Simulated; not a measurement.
# Diamond's T₂g Raman line as a pressure gauge: Grüneisen parameter and shift per GPa from PBE

**What is wanted**

A Raman spectrum shows the diamond line displaced by a fraction of a wavenumber, and the group wants the stress behind it. This needs the shift of the T₂g mode for each GPa. It also matters how far that coefficient can be carried, since an anvil or a strongly loaded contact reaches tens of GPa. The memo obtains the coefficient from three computed volumes near rest and tests it on a fourth, strongly compressed one.

| quantity | symbol | value | unit | origin |
| --- | --- | --- | --- | --- |
| volume ratio of the withheld run | $V^*/V_0$ | 0.92 | – | imposed in the run |
| its pressure | $P^*$ | 42.06 | GPa | computed [1] |
| shift read from a spectrum | $\Delta\omega$ | −0.5 | cm⁻¹ | chosen condition |

[1] Computed: unnamed code, plane waves and PAW, PBE, linear response at the zone centre, on cells relaxed at the same level.

**Model**

Under hydrostatic pressure the symmetry of diamond fixes both the cell shape and the atomic positions, so volume is the only variable. With $L=\ln(V/V_0)$, the mode Grüneisen parameter and the bulk modulus are

$$\gamma=-\frac{\mathrm d\ln\omega}{\mathrm dL},\qquad B=-\frac{\mathrm dP}{\mathrm dL}.$$

Dividing one by the other removes the volume:

$$\frac{\mathrm d\ln\omega}{\mathrm dP}=\frac{-\gamma}{-B}=\frac{\gamma}{B}\quad\Rightarrow\quad\frac{\mathrm d\omega}{\mathrm dP}=\frac{\gamma\,\omega}{B}.$$

Both derivatives are taken as differences between an expanded cell ($L_+$) and a compressed one ($L_-$). For a smooth function $f=f_0+f_1L+\tfrac12f_2L^2+\dots$,

$$\frac{f(L_+)-f(L_-)}{L_+-L_-}=f_1+\tfrac12f_2\,(L_++L_-)+\dots$$

The two steps are nearly equal and opposite, so the curvature term almost vanishes.

For larger compressions, let $\gamma$ drift linearly, $\gamma(L)=\gamma+\gamma' L$. Integration from rest gives

$$\ln\frac{\omega}{\omega_0}=-\int_0^L(\gamma+\gamma' l)\,\mathrm dl=-\gamma L-\tfrac12\gamma' L^2 .$$

With $\gamma'=0$ this is the power law $\omega=\omega_0(V/V_0)^{-\gamma}$.

The simplest gauge, $\omega=\omega_0+kP$ with $k=\gamma\omega_0/B_0$, keeps only the first term in pressure. At constant $\gamma$ the next term is governed by

$$\frac{\mathrm d^2\omega}{\mathrm dP^2}=\frac{\gamma\omega}{B^2}\left(\gamma-B'\right),\qquad B'=\frac{\mathrm dB}{\mathrm dP}.$$

The rise of $\omega$ steepens the curve, and the stiffening of the crystal flattens it.

**Coefficients near rest**

The starting structure came from the Crystallography Open Database and was relaxed with PBE. The frequencies are harmonic.

Frequency and pressure near rest (shape and atoms relaxed at each volume) (computed: unnamed code, plane waves and PAW, PBE, linear response at the zone centre, on cells relaxed at the same level):

| V/V₀ | ln(V/V₀) | P (GPa) | ω (cm⁻¹) | ln ω |
| --- | --- | --- | --- | --- |
| 0.98 | −0.02020 | 9.070 | 1315.33 | 7.18184 |
| 1.00 | 0.00000 | 0.000 | 1289.06 | 7.16167 |
| 1.02 | 0.01980 | −8.258 | 1263.81 | 7.14189 |

The Grüneisen parameter is

$$\gamma=-\frac{7.14189-7.18184}{0.01980+0.02020}=0.9988,$$

and the bulk modulus is

$$B_0=-\frac{-8.258-9.070}{0.01980+0.02020}\ \text{GPa}=433.2\ \text{GPa}.$$

The shift for each GPa follows:

$$k=\frac{0.9988\times1289.06\ \text{cm}^{-1}}{433.2\ \text{GPa}}=2.97\ \text{cm}^{-1}/\text{GPa}.$$

One-sided differences show whether $\gamma$ drifts:

$$\gamma_-=-\frac{7.16167-7.18184}{0.02020}=0.9985,\qquad \gamma_+=-\frac{7.14189-7.16167}{0.01980}=0.9990.$$

These belong to the midpoints of the two intervals, which lie half the full step apart:

$$\gamma'=\frac{0.9990-0.9985}{(0.01980+0.02020)/2}=0.025.$$

Rounding in the last digit of $\ln\omega$ can alter each one-sided value by about 0.0005, as much as their difference. From these three cells alone, the drift is therefore not distinguishable from zero. Calculations over a wider range of volumes show a weak positive drift, too small to matter here.

**Strong compression**

At $V^*/V_0=0.92$, $L=-0.08338$ and $L^2=0.006952$. Constant $\gamma$ gives

$$\omega^*_{(1)}=1289.06\times0.92^{-0.9988}=1401\ \text{cm}^{-1}.$$

With the drift included,

$$\omega^*_{(2)}=1289.06\,\exp\!\left(0.9988\times0.08338-\tfrac12\times0.025\times0.006952\right)=1401\ \text{cm}^{-1}.$$

The linear gauge, fed with the pressure of the same cell, gives

$$\omega^*_{(3)}=1289.06+2.97\times42.06=1414\ \text{cm}^{-1}.$$

Less the rest frequency of 1289.06 cm⁻¹, the shifts are 112, 112 and 125 cm⁻¹.

The linear value should be too high. The mean bulk modulus along the path is $P^*/|L|=42.06/0.08338$, or about 500 GPa, well above the 433.2 GPa that the linear gauge assumes throughout.

**The small measured shift**

For $\Delta\omega=-0.5$ cm⁻¹,

$$P=\frac{\Delta\omega}{k}=\frac{-0.5}{2.97}\ \text{GPa}=-0.168\ \text{GPa}.$$

The negative sign means tension. The shift is far smaller than those between the three cells near rest, so the linear form is adequate here.

| quantity | by hand | reference | unit | hand value less reference |
| --- | --- | --- | --- | --- |
| frequency at V/V₀ = 0.92, constant γ | 1401 | 1401 (a) | cm⁻¹ | 0 (+0.0 %) |
| frequency at V/V₀ = 0.92, γ with its drift | 1401 | 1401 (a) | cm⁻¹ | 0 (+0.0 %) |
| frequency at V/V₀ = 0.92, linear in pressure | 1414 | 1401 (a) | cm⁻¹ | +13 (+0.9 %) |
| shift from rest, constant γ | 112 | 112 (a) | cm⁻¹ | 0 (+0.0 %) |
| frequency at rest, against measurement (context) | 1289.06 | 1332 (b) | cm⁻¹ | −43 (−3.2 %) |

(a) Full calculation of the withheld run, as in [1].

(b) Measured: "Recoil Implantation Using Gas-Phase Precursor Molecules" (2021, arXiv:2102.05153); 300 K; Raman line in photoluminescence spectrum, 532 nm excitation; electronic-grade diamond, ion irradiated and annealed; Known diamond Raman value quoted to assign a line seen at 573 nm in a photoluminescence spectrum of ion-irradiated diamond.

**How far to trust it**

The constant-$\gamma$ law agrees with the withheld calculation to the printed digits. Both use PBE, so this tests the extrapolation in volume and not the functional. The linear gauge overshoots by 13 cm⁻¹. Used in reverse, it would read the 112 cm⁻¹ shift as $112/2.97=37.7$ GPa, more than 4 GPa too low. For large shifts, the power law should give the volume, and an equation of state the pressure. A phase change is not a concern at this compression, since diamond is predicted to give way to a denser stable form only at far higher pressure.

The computed rest frequency lies 43 cm⁻¹ below the measured line, a 300 K value which the cited paper quotes to assign a peak. Zero-point motion and heat, absent from the calculation, would normally lower the computed frequency further, so they do not explain the deficit. With $\gamma$ near 1, an oversized cell would need about 3% too much volume. The relaxed cell has only about 0.4% more volume than the database cell it started from. This argues that most of the miss comes from PBE making the bond too soft even at a given volume.

Pressure should therefore be read from the displacement against an unstressed diamond measured on the same instrument, never from the computed absolute frequency. The 3% deficit in frequency suggests that $k$, too, may be off by a few per cent. For the small shift, a reading error of 0.1 cm⁻¹ matters more, as it changes the pressure by a fifth.

The result is a hydrostatic pressure. In a film or under a contact, shear stress splits the threefold mode, and a single observed peak need not follow the mean stress. Laser heating also lowers the line and would be mistaken for tension.

**Answer and next step**

For small hydrostatic loads, use $\gamma\approx1.00$ and $k\approx3.0$ cm⁻¹/GPa; the measured shift then stands for a tension of about 0.17 GPa. A series at several laser powers and a polarised spectrum would show whether heat or shear contributes.

The next calculation should repeat the volume series with a hybrid functional, which usually stiffens covalent bonds. If all restoring forces grow by the same factor, $B_0$ grows by that factor but $\omega_0$ only by its square root. At unchanged $\gamma$, $k$ would then fall. Closing the 3% frequency gap in this way would lower $k$ by about 3% and raise the inferred tension by as much.

Measured cost of this study's runs, whether or not they are used above (PBE, C, 2 atoms, k-mesh 12×12×12, cutoff 420 eV), all on 4 threads of AMD EPYC 7B13 (Zen 3), shared host:

| run | runs | wall time |
| --- | --- | --- |
| cell relaxation | 2 | 0.73 to 0.88 s each |
| DFPT phonons and Raman tensors | 1 | 17 s |
| SCF | 9 | 0.24 to 0.28 s each |
| DFPT phonons | 9 | 5 to 5.5 s each |
